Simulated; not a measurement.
# Magnetic state of LaVO3 from several starts

A self-consistent run ends on one state, which hangs on the start. Several orders of LaVO3 are therefore started and their energies compared.

Program: an electronic-structure code. Level of theory: PBEsol with U = 3.2 eV on V d; plane-wave spin-polarised DFT, collinear, default PAW files, self-consistent single point. Results are calculated unless marked as measured.

Most raw output is cut from this account.

### Step 1. Set-up

Symmetry: Pnma, No. 62, orthorhombic system. Conventional cell: a = 5.558 Å, b = 7.834 Å, c = 5.549 Å, α = 90.00°, β = 90.00°, γ = 90.00°. Nearest to La lie 9 O at 2.41 to 3.05 Å. Nearest to V lie 6 O at 2.00 to 2.01 Å. Nearest to O lie 2 V at 2.00 Å and 3 La at 2.41 to 3.05 Å. Nearest to O lie 2 V at 2.00 to 2.01 Å and 3 La at 2.45 to 2.77 Å. Farther neighbours and most contacts between anions are not listed.

### Step 2. Run 1 (ferro ++++)

The first start has every moment pointing the same way.

Contents of input.yaml:

```yaml
crystal:
  lattice:
    - [5.5581, 0.0, 0.0]
    - [0.0, 7.83421, 0.0]
    - [0.0, 0.0, 5.54862]
  atoms:
    - { symbol: La, position: [0.0318, 0.25, 0.9954] }
    - { symbol: La, position: [0.4682, 0.75, 0.4954] }
    - { symbol: La, position: [0.5318, 0.25, 0.5046] }
    - { symbol: La, position: [0.9682, 0.75, 0.0046] }
    - { symbol: V, position: [0.5, 0.0, 0.0], spin: 2.0 }
    - { symbol: V, position: [0.0, 0.0, 0.5], spin: 2.0 }
    - { symbol: V, position: [0.0, 0.5, 0.5], spin: 2.0 }
    - { symbol: V, position: [0.5, 0.5, 0.0], spin: 2.0 }
    - { symbol: O, position: [0.4876, 0.25, 0.0724] }
    - { symbol: O, position: [0.0124, 0.75, 0.5724] }
    - { symbol: O, position: [0.9876, 0.25, 0.4276] }
    - { symbol: O, position: [0.5124, 0.75, 0.9276] }
    - { symbol: O, position: [0.2848, 0.0392, 0.7168] }
    - { symbol: O, position: [0.2152, 0.9608, 0.2168] }
    - { symbol: O, position: [0.7848, 0.4608, 0.7832] }
    - { symbol: O, position: [0.7152, 0.5392, 0.2832] }
    - { symbol: O, position: [0.7152, 0.9608, 0.2832] }
    - { symbol: O, position: [0.7848, 0.0392, 0.7832] }
    - { symbol: O, position: [0.2152, 0.5392, 0.2168] }
    - { symbol: O, position: [0.2848, 0.4608, 0.7168] }
magnetization:
  spin_polarized: true
kpoints:
  mp_grid: { grid: [6, 4, 6] }
hamiltonian:
  xc: pbesol
  hubbard: { sites: [{ species: V, l: d, u_eff: 3.2 }] }
scf:
  occupations: { method: fermi_dirac, width: 0.02 }
checkpoint:
  write: ground.run
  compress: false
  write_wavefunctions: false
  write_every: 100000
```

Command:

```
dft run input.yaml --threads 32 --pin off --max-ram 92160MiB --backend cuda --events-out ev --progress --plain --runs-dir out --max-vram 78GiB
```

The job ended after 100 s (1 × NVIDIA GB200 with 32 threads of Arm Neoverse V2, shared host; peak memory 5.1 GiB; 26 min of CPU time).

Site moment by atom:

| atom | site moment (μB) |
| --- | --- |
| La1 | 0.02 |
| La2 | 0.02 |
| La3 | 0.02 |
| La4 | 0.02 |
| V5 | 1.50 |
| V6 | 1.50 |
| V7 | 1.50 |
| V8 | 1.50 |
| O9 | 0.01 |
| O10 | 0.01 |
| O11 | 0.01 |
| O12 | 0.01 |
| O13 | 0.00 |
| O14 | 0.00 |
| O15 | 0.00 |
| O16 | 0.00 |
| O17 | 0.00 |
| O18 | 0.00 |
| O19 | 0.00 |
| O20 | 0.00 |

The run ends ferromagnetic, with moments up to 1.50 μB.

### Step 3. Start 2: antiferro +−+−

Opposed moments come next; the k mesh has the same density, so that energies compare.

The shells start from the occupation matrices of the lowest run so far, in the hope that the orders share one orbital state.

Contents of input.yaml:

```yaml
crystal:
  lattice:
    - [5.5581, 0.0, 0.0]
    - [0.0, 7.83421, 0.0]
    - [0.0, 0.0, 5.54862]
  atoms:
    - { symbol: La, position: [0.0318, 0.25, 0.9954] }
    - { symbol: La, position: [0.4682, 0.75, 0.4954] }
    - { symbol: La, position: [0.5318, 0.25, 0.5046] }
    - { symbol: La, position: [0.9682, 0.75, 0.0046] }
    - { symbol: V, position: [0.5, 0.0, 0.0], spin: 2.0 }
    - { symbol: V, position: [0.0, 0.0, 0.5], spin: -2.0 }
    - { symbol: V, position: [0.0, 0.5, 0.5], spin: 2.0 }
    - { symbol: V, position: [0.5, 0.5, 0.0], spin: -2.0 }
    - { symbol: O, position: [0.4876, 0.25, 0.0724] }
    - { symbol: O, position: [0.0124, 0.75, 0.5724] }
    - { symbol: O, position: [0.9876, 0.25, 0.4276] }
    - { symbol: O, position: [0.5124, 0.75, 0.9276] }
    - { symbol: O, position: [0.2848, 0.0392, 0.7168] }
    - { symbol: O, position: [0.2152, 0.9608, 0.2168] }
    - { symbol: O, position: [0.7848, 0.4608, 0.7832] }
    - { symbol: O, position: [0.7152, 0.5392, 0.2832] }
    - { symbol: O, position: [0.7152, 0.9608, 0.2832] }
    - { symbol: O, position: [0.7848, 0.0392, 0.7832] }
    - { symbol: O, position: [0.2152, 0.5392, 0.2168] }
    - { symbol: O, position: [0.2848, 0.4608, 0.7168] }
magnetization:
  spin_polarized: true
kpoints:
  mp_grid: { grid: [6, 4, 6] }
hamiltonian:
  xc: pbesol
  hubbard:
    occupation_matrices:
      a4_more:
        matrix:
          - [0.7545, 0.1177, -0.3001, -0.1016, 0.0079]
          - [0.1177, 0.2968, -0.0721, -0.0255, -0.0666]
          - [-0.3001, -0.0721, 0.3361, 0.0883, 0.0203]
          - [-0.1016, -0.0255, 0.0883, 0.272, -0.0651]
          - [0.0079, -0.0666, 0.0203, -0.0651, 0.9591]
      a4_less:
        matrix:
          - [0.118, -0.0276, 0.0251, 0.0465, -0.0006]
          - [-0.0276, 0.2023, -0.0008, 0.0106, 0.027]
          - [0.0251, -0.0008, 0.1069, 0.0264, 0.0001]
          - [0.0465, 0.0106, 0.0264, 0.1787, 0.0064]
          - [-0.0006, 0.027, 0.0001, 0.0064, 0.0879]
      a5_more:
        matrix:
          - [0.7545, -0.1177, 0.3001, -0.1016, 0.0079]
          - [-0.1177, 0.2968, -0.0721, 0.0255, 0.0666]
          - [0.3001, -0.0721, 0.3361, -0.0883, -0.0203]
          - [-0.1016, 0.0255, -0.0883, 0.272, -0.0651]
          - [0.0079, 0.0666, -0.0203, -0.0651, 0.9591]
      a5_less:
        matrix:
          - [0.118, 0.0276, -0.0251, 0.0465, -0.0006]
          - [0.0276, 0.2023, -0.0008, -0.0106, -0.027]
          - [-0.0251, -0.0008, 0.1069, -0.0264, -0.0001]
          - [0.0465, -0.0106, -0.0264, 0.1787, 0.0064]
          - [-0.0006, -0.027, -0.0001, 0.0064, 0.0879]
      a6_more:
        matrix:
          - [0.7545, -0.1177, -0.3001, -0.1016, -0.0079]
          - [-0.1177, 0.2968, 0.0721, 0.0255, -0.0666]
          - [-0.3001, 0.0721, 0.3361, 0.0883, -0.0203]
          - [-0.1016, 0.0255, 0.0883, 0.272, 0.0651]
          - [-0.0079, -0.0666, -0.0203, 0.0651, 0.9591]
      a6_less:
        matrix:
          - [0.118, 0.0276, 0.0251, 0.0465, 0.0006]
          - [0.0276, 0.2023, 0.0008, -0.0106, 0.027]
          - [0.0251, 0.0008, 0.1069, 0.0264, -0.0001]
          - [0.0465, -0.0106, 0.0264, 0.1787, -0.0064]
          - [0.0006, 0.027, -0.0001, -0.0064, 0.0879]
      a7_more:
        matrix:
          - [0.7545, 0.1177, 0.3001, -0.1016, -0.0079]
          - [0.1177, 0.2968, 0.0721, -0.0255, 0.0666]
          - [0.3001, 0.0721, 0.3361, -0.0883, 0.0203]
          - [-0.1016, -0.0255, -0.0883, 0.272, 0.0651]
          - [-0.0079, 0.0666, 0.0203, 0.0651, 0.9591]
      a7_less:
        matrix:
          - [0.118, -0.0276, -0.0251, 0.0465, 0.0006]
          - [-0.0276, 0.2023, 0.0008, 0.0106, -0.027]
          - [-0.0251, 0.0008, 0.1069, -0.0264, 0.0001]
          - [0.0465, 0.0106, -0.0264, 0.1787, -0.0064]
          - [0.0006, -0.027, 0.0001, -0.0064, 0.0879]
    sites:
      - { site: 4, l: d, u_eff: 3.2, starting_ns: [{ spin: up, occupation_matrix: a4_more }, { spin: down, occupation_matrix: a4_less }] }
      - { site: 5, l: d, u_eff: 3.2, starting_ns: [{ spin: up, occupation_matrix: a5_less }, { spin: down, occupation_matrix: a5_more }] }
      - { site: 6, l: d, u_eff: 3.2, starting_ns: [{ spin: up, occupation_matrix: a6_more }, { spin: down, occupation_matrix: a6_less }] }
      - { site: 7, l: d, u_eff: 3.2, starting_ns: [{ spin: up, occupation_matrix: a7_less }, { spin: down, occupation_matrix: a7_more }] }
scf:
  occupations: { method: fermi_dirac, width: 0.02 }
  lower_state_search: "off"
checkpoint:
  write: ground.run
  compress: false
  write_wavefunctions: false
  write_every: 100000
```

Elapsed: 14 s, on 1 × NVIDIA GB200 with 32 threads; peak memory 1.7 GiB.

Site moment by atom:

```csv
atom,site moment (μB)
La1,0.00
La2,0.00
La3,0.00
La4,0.00
V5,1.46
V6,-1.46
V7,1.46
V8,-1.46
O9,0.00
O10,0.00
O11,0.00
O12,0.00
O13,-0.01
O14,0.01
O15,-0.01
O16,0.01
O17,-0.01
O18,0.01
O19,-0.01
O20,0.01
```

The run ends antiferromagnetic, with moments up to 1.46 μB, 4.01 meV an atom below the first run in free energy.

### Step 4. Run 3 (antiferro +−−+)

The density is converged from the given moments; the state reached depends on that start.

To compare like with like, the orbital state of the lowest run so far is carried over.

Contents of input.yaml:

```yaml
crystal:
  lattice:
    - [5.5581, 0.0, 0.0]
    - [0.0, 7.83421, 0.0]
    - [0.0, 0.0, 5.54862]
  atoms:
    - { symbol: La, position: [0.0318, 0.25, 0.9954] }
    - { symbol: La, position: [0.4682, 0.75, 0.4954] }
    - { symbol: La, position: [0.5318, 0.25, 0.5046] }
    - { symbol: La, position: [0.9682, 0.75, 0.0046] }
    - { symbol: V, position: [0.5, 0.0, 0.0], spin: 2.0 }
    - { symbol: V, position: [0.0, 0.0, 0.5], spin: -2.0 }
    - { symbol: V, position: [0.0, 0.5, 0.5], spin: -2.0 }
    - { symbol: V, position: [0.5, 0.5, 0.0], spin: 2.0 }
    - { symbol: O, position: [0.4876, 0.25, 0.0724] }
    - { symbol: O, position: [0.0124, 0.75, 0.5724] }
    - { symbol: O, position: [0.9876, 0.25, 0.4276] }
    - { symbol: O, position: [0.5124, 0.75, 0.9276] }
    - { symbol: O, position: [0.2848, 0.0392, 0.7168] }
    - { symbol: O, position: [0.2152, 0.9608, 0.2168] }
    - { symbol: O, position: [0.7848, 0.4608, 0.7832] }
    - { symbol: O, position: [0.7152, 0.5392, 0.2832] }
    - { symbol: O, position: [0.7152, 0.9608, 0.2832] }
    - { symbol: O, position: [0.7848, 0.0392, 0.7832] }
    - { symbol: O, position: [0.2152, 0.5392, 0.2168] }
    - { symbol: O, position: [0.2848, 0.4608, 0.7168] }
magnetization:
  spin_polarized: true
kpoints:
  mp_grid: { grid: [6, 4, 6] }
hamiltonian:
  xc: pbesol
  hubbard:
    occupation_matrices:
      a4_more:
        matrix:
          - [0.7737, 0.1072, -0.2778, -0.132, 0.0496]
          - [0.1072, 0.2831, -0.0872, -0.019, -0.0359]
          - [-0.2778, -0.0872, 0.349, 0.0699, 0.1823]
          - [-0.132, -0.019, 0.0699, 0.3081, -0.1702]
          - [0.0496, -0.0359, 0.1823, -0.1702, 0.8754]
      a4_less:
        matrix:
          - [0.1235, -0.0261, 0.0234, 0.0449, -0.0006]
          - [-0.0261, 0.2067, 0.0058, 0.0029, 0.0223]
          - [0.0234, 0.0058, 0.114, 0.0188, -0.0051]
          - [0.0449, 0.0029, 0.0188, 0.1847, 0.0056]
          - [-0.0006, 0.0223, -0.0051, 0.0056, 0.0971]
      a5_more:
        matrix:
          - [0.7737, -0.1072, 0.2778, -0.132, 0.0496]
          - [-0.1072, 0.2831, -0.0872, 0.019, 0.0359]
          - [0.2778, -0.0872, 0.349, -0.0699, -0.1823]
          - [-0.132, 0.019, -0.0699, 0.3081, -0.1702]
          - [0.0496, 0.0359, -0.1823, -0.1702, 0.8754]
      a5_less:
        matrix:
          - [0.1235, 0.0261, -0.0234, 0.0449, -0.0006]
          - [0.0261, 0.2067, 0.0058, -0.0029, -0.0223]
          - [-0.0234, 0.0058, 0.114, -0.0188, 0.0051]
          - [0.0449, -0.0029, -0.0188, 0.1847, 0.0056]
          - [-0.0006, -0.0223, 0.0051, 0.0056, 0.0971]
      a6_more:
        matrix:
          - [0.7737, -0.1072, -0.2778, -0.132, -0.0496]
          - [-0.1072, 0.2831, 0.0872, 0.019, -0.0359]
          - [-0.2778, 0.0872, 0.349, 0.0699, -0.1823]
          - [-0.132, 0.019, 0.0699, 0.3081, 0.1702]
          - [-0.0496, -0.0359, -0.1823, 0.1702, 0.8754]
      a6_less:
        matrix:
          - [0.1235, 0.0261, 0.0234, 0.0449, 0.0006]
          - [0.0261, 0.2067, -0.0058, -0.0029, 0.0223]
          - [0.0234, -0.0058, 0.114, 0.0188, 0.0051]
          - [0.0449, -0.0029, 0.0188, 0.1847, -0.0056]
          - [0.0006, 0.0223, 0.0051, -0.0056, 0.0971]
      a7_more:
        matrix:
          - [0.7737, 0.1072, 0.2778, -0.132, -0.0496]
          - [0.1072, 0.2831, 0.0872, -0.019, 0.0359]
          - [0.2778, 0.0872, 0.349, -0.0699, 0.1823]
          - [-0.132, -0.019, -0.0699, 0.3081, 0.1702]
          - [-0.0496, 0.0359, 0.1823, 0.1702, 0.8754]
      a7_less:
        matrix:
          - [0.1235, -0.0261, -0.0234, 0.0449, 0.0006]
          - [-0.0261, 0.2067, -0.0058, 0.0029, -0.0223]
          - [-0.0234, -0.0058, 0.114, -0.0188, -0.0051]
          - [0.0449, 0.0029, -0.0188, 0.1847, -0.0056]
          - [0.0006, -0.0223, -0.0051, -0.0056, 0.0971]
    sites:
      - { site: 4, l: d, u_eff: 3.2, starting_ns: [{ spin: up, occupation_matrix: a4_more }, { spin: down, occupation_matrix: a4_less }] }
      - { site: 5, l: d, u_eff: 3.2, starting_ns: [{ spin: up, occupation_matrix: a5_less }, { spin: down, occupation_matrix: a5_more }] }
      - { site: 6, l: d, u_eff: 3.2, starting_ns: [{ spin: up, occupation_matrix: a6_less }, { spin: down, occupation_matrix: a6_more }] }
      - { site: 7, l: d, u_eff: 3.2, starting_ns: [{ spin: up, occupation_matrix: a7_more }, { spin: down, occupation_matrix: a7_less }] }
scf:
  occupations: { method: fermi_dirac, width: 0.02 }
  lower_state_search: "off"
checkpoint:
  write: ground.run
  compress: false
  write_wavefunctions: false
  write_every: 100000
```

Run time: 62 s. Hardware: 1 × NVIDIA GB200 with 32 threads; peak memory 4.1 GiB; 3.7 min of CPU time.

Site moment by atom:

```
atom  site moment (μB)
 La1              0.00
 La2              0.00
 La3              0.00
 La4              0.00
  V5              1.47
  V6             -1.47
  V7             -1.47
  V8              1.47
  O9              0.00
 O10              0.00
 O11              0.00
 O12              0.00
 O13              0.00
 O14              0.00
 O15              0.00
 O16              0.00
 O17              0.00
 O18              0.00
 O19              0.00
 O20              0.00
```

The program warns that the typed orbital occupations were not kept in this run.

The run ends antiferromagnetic, with moments up to 1.47 μB, 2.02 meV an atom below the first run in free energy.

### Step 5. Run 4 (antiferro ++−−)

A self-consistent run from these starting moments shows which magnetic state they lead to.

To compare like with like, the orbital state of the lowest run so far is carried over.

input.yaml, as its differences from that of step 4:

```diff
@@ -11,5 +11,5 @@
     - { symbol: V, position: [0.5, 0.0, 0.0], spin: 2.0 }
-    - { symbol: V, position: [0.0, 0.0, 0.5], spin: -2.0 }
+    - { symbol: V, position: [0.0, 0.0, 0.5], spin: 2.0 }
     - { symbol: V, position: [0.0, 0.5, 0.5], spin: -2.0 }
-    - { symbol: V, position: [0.5, 0.5, 0.0], spin: 2.0 }
+    - { symbol: V, position: [0.5, 0.5, 0.0], spin: -2.0 }
     - { symbol: O, position: [0.4876, 0.25, 0.0724] }
@@ -92,5 +92,5 @@
       - { site: 4, l: d, u_eff: 3.2, starting_ns: [{ spin: up, occupation_matrix: a4_more }, { spin: down, occupation_matrix: a4_less }] }
-      - { site: 5, l: d, u_eff: 3.2, starting_ns: [{ spin: up, occupation_matrix: a5_less }, { spin: down, occupation_matrix: a5_more }] }
+      - { site: 5, l: d, u_eff: 3.2, starting_ns: [{ spin: up, occupation_matrix: a5_more }, { spin: down, occupation_matrix: a5_less }] }
       - { site: 6, l: d, u_eff: 3.2, starting_ns: [{ spin: up, occupation_matrix: a6_less }, { spin: down, occupation_matrix: a6_more }] }
-      - { site: 7, l: d, u_eff: 3.2, starting_ns: [{ spin: up, occupation_matrix: a7_more }, { spin: down, occupation_matrix: a7_less }] }
+      - { site: 7, l: d, u_eff: 3.2, starting_ns: [{ spin: up, occupation_matrix: a7_less }, { spin: down, occupation_matrix: a7_more }] }
 scf:
```

Run time: 13 s. Hardware: 1 × NVIDIA GB200 with 32 threads; peak memory 1.7 GiB; 3.4 min of CPU time.

The run ends antiferromagnetic, with moments up to 1.49 μB, 5.34 meV an atom below the first run in free energy.

### Step 6. Run 5 (antiferro q=(0,1/2,0) +−+−+−+−)

Wavevectors q are in fractions of the reciprocal vectors of the first cell as typed.

To compare like with like, the orbital state of the lowest run so far is carried over.

This order needs a doubled cell of 40 atoms.

Contents of input.yaml:

```yaml
crystal:
  lattice:
    - [5.5581, 0.0, 0.0]
    - [0.0, 15.66842, 0.0]
    - [0.0, 0.0, 5.54862]
  atoms:
    - { symbol: La, position: [0.0318, 0.125, 0.9954] }
    - { symbol: La, position: [0.0318, 0.625, 0.9954] }
    - { symbol: La, position: [0.4682, 0.375, 0.4954] }
    - { symbol: La, position: [0.4682, 0.875, 0.4954] }
    - { symbol: La, position: [0.5318, 0.125, 0.5046] }
    - { symbol: La, position: [0.5318, 0.625, 0.5046] }
    - { symbol: La, position: [0.9682, 0.375, 0.0046] }
    - { symbol: La, position: [0.9682, 0.875, 0.0046] }
[... 28 atom lines left out ...]
    - { symbol: O, position: [0.2152, 0.2696, 0.2168] }
    - { symbol: O, position: [0.2152, 0.7696, 0.2168] }
    - { symbol: O, position: [0.2848, 0.2304, 0.7168] }
    - { symbol: O, position: [0.2848, 0.7304, 0.7168] }
magnetization:
  spin_polarized: true
kpoints:
  mp_grid: { grid: [6, 2, 6] }
hamiltonian:
  xc: pbesol
  hubbard:
    occupation_matrices:
      a4_more:
        matrix:
          - [0.7317, 0.1164, -0.3202, -0.0782, -0.0058]
          - [0.1164, 0.2982, -0.0753, -0.0212, -0.0713]
          - [-0.3202, -0.0753, 0.3654, 0.0895, -0.0175]
          - [-0.0782, -0.0212, 0.0895, 0.2584, -0.0458]
          - [-0.0058, -0.0713, -0.0175, -0.0458, 0.9571]
      a4_less:
        matrix:
          - [0.1186, -0.0274, 0.023, 0.0464, -0.0005]
          - [-0.0274, 0.2034, -0.0006, 0.0115, 0.0258]
          - [0.023, -0.0006, 0.1094, 0.0216, 0.0005]
          - [0.0464, 0.0115, 0.0216, 0.1806, 0.0046]
          - [-0.0005, 0.0258, 0.0005, 0.0046, 0.095]
      a5_more:
        matrix:
          - [0.7317, -0.1164, 0.3202, -0.0782, -0.0058]
          - [-0.1164, 0.2982, -0.0753, 0.0212, 0.0713]
          - [0.3202, -0.0753, 0.3654, -0.0895, 0.0175]
          - [-0.0782, 0.0212, -0.0895, 0.2584, -0.0458]
          - [-0.0058, 0.0713, 0.0175, -0.0458, 0.9571]
      a5_less:
        matrix:
          - [0.1186, 0.0274, -0.023, 0.0464, -0.0005]
          - [0.0274, 0.2034, -0.0006, -0.0115, -0.0258]
          - [-0.023, -0.0006, 0.1094, -0.0216, -0.0005]
          - [0.0464, -0.0115, -0.0216, 0.1806, 0.0046]
          - [-0.0005, -0.0258, -0.0005, 0.0046, 0.095]
      a6_more:
        matrix:
          - [0.7317, -0.1164, -0.3202, -0.0782, 0.0058]
          - [-0.1164, 0.2982, 0.0753, 0.0212, -0.0713]
          - [-0.3202, 0.0753, 0.3654, 0.0895, 0.0175]
          - [-0.0782, 0.0212, 0.0895, 0.2584, 0.0458]
          - [0.0058, -0.0713, 0.0175, 0.0458, 0.9571]
      a6_less:
        matrix:
          - [0.1186, 0.0274, 0.023, 0.0464, 0.0005]
          - [0.0274, 0.2034, 0.0006, -0.0115, 0.0258]
          - [0.023, 0.0006, 0.1094, 0.0216, -0.0005]
          - [0.0464, -0.0115, 0.0216, 0.1806, -0.0046]
          - [0.0005, 0.0258, -0.0005, -0.0046, 0.095]
      a7_more:
        matrix:
          - [0.7317, 0.1164, 0.3202, -0.0782, 0.0058]
          - [0.1164, 0.2982, 0.0753, -0.0212, 0.0713]
          - [0.3202, 0.0753, 0.3654, -0.0895, -0.0175]
          - [-0.0782, -0.0212, -0.0895, 0.2584, 0.0458]
          - [0.0058, 0.0713, -0.0175, 0.0458, 0.9571]
      a7_less:
        matrix:
          - [0.1186, -0.0274, -0.023, 0.0464, 0.0005]
          - [-0.0274, 0.2034, 0.0006, 0.0115, -0.0258]
          - [-0.023, 0.0006, 0.1094, -0.0216, 0.0005]
          - [0.0464, 0.0115, -0.0216, 0.1806, -0.0046]
          - [0.0005, -0.0258, 0.0005, -0.0046, 0.095]
    sites:
      - { site: 8, l: d, u_eff: 3.2, starting_ns: [{ spin: up, occupation_matrix: a4_more }, { spin: down, occupation_matrix: a4_less }] }
      - { site: 9, l: d, u_eff: 3.2, starting_ns: [{ spin: up, occupation_matrix: a4_less }, { spin: down, occupation_matrix: a4_more }] }
      - { site: 10, l: d, u_eff: 3.2, starting_ns: [{ spin: up, occupation_matrix: a5_more }, { spin: down, occupation_matrix: a5_less }] }
      - { site: 11, l: d, u_eff: 3.2, starting_ns: [{ spin: up, occupation_matrix: a5_less }, { spin: down, occupation_matrix: a5_more }] }
      - { site: 12, l: d, u_eff: 3.2, starting_ns: [{ spin: up, occupation_matrix: a6_more }, { spin: down, occupation_matrix: a6_less }] }
      - { site: 13, l: d, u_eff: 3.2, starting_ns: [{ spin: up, occupation_matrix: a6_less }, { spin: down, occupation_matrix: a6_more }] }
      - { site: 14, l: d, u_eff: 3.2, starting_ns: [{ spin: up, occupation_matrix: a7_more }, { spin: down, occupation_matrix: a7_less }] }
      - { site: 15, l: d, u_eff: 3.2, starting_ns: [{ spin: up, occupation_matrix: a7_less }, { spin: down, occupation_matrix: a7_more }] }
scf:
  occupations: { method: fermi_dirac, width: 0.02 }
  lower_state_search: "off"
checkpoint:
  write: ground.run
  compress: false
  write_wavefunctions: false
  write_every: 100000
```

The job ended after 7.4 s (1 × NVIDIA GB200 with 32 threads; peak memory 2.7 GiB; 86 s of CPU time).

The run ends antiferromagnetic, with moments up to 1.49 μB, 2.69 meV an atom below the first run in free energy.

[end of part 1 of 2]

[Logs and program files are shortened in this print: banners, set-up blocks, solver, clock and traceback lines can be left out without a mark of their own.]

[Logs are printed without paths, hosts, clocks, repeated set-up lines and the standing remarks that a program may print on its own settings, such as how far it seeks lower states.]

[Hosts, paths, dates, database ids (printed as entryN), source tags and the programs' standing remarks are cut or masked in the printed files.]

[Where a cell is said to come from a database of computed structures, the database is the Materials Project.]
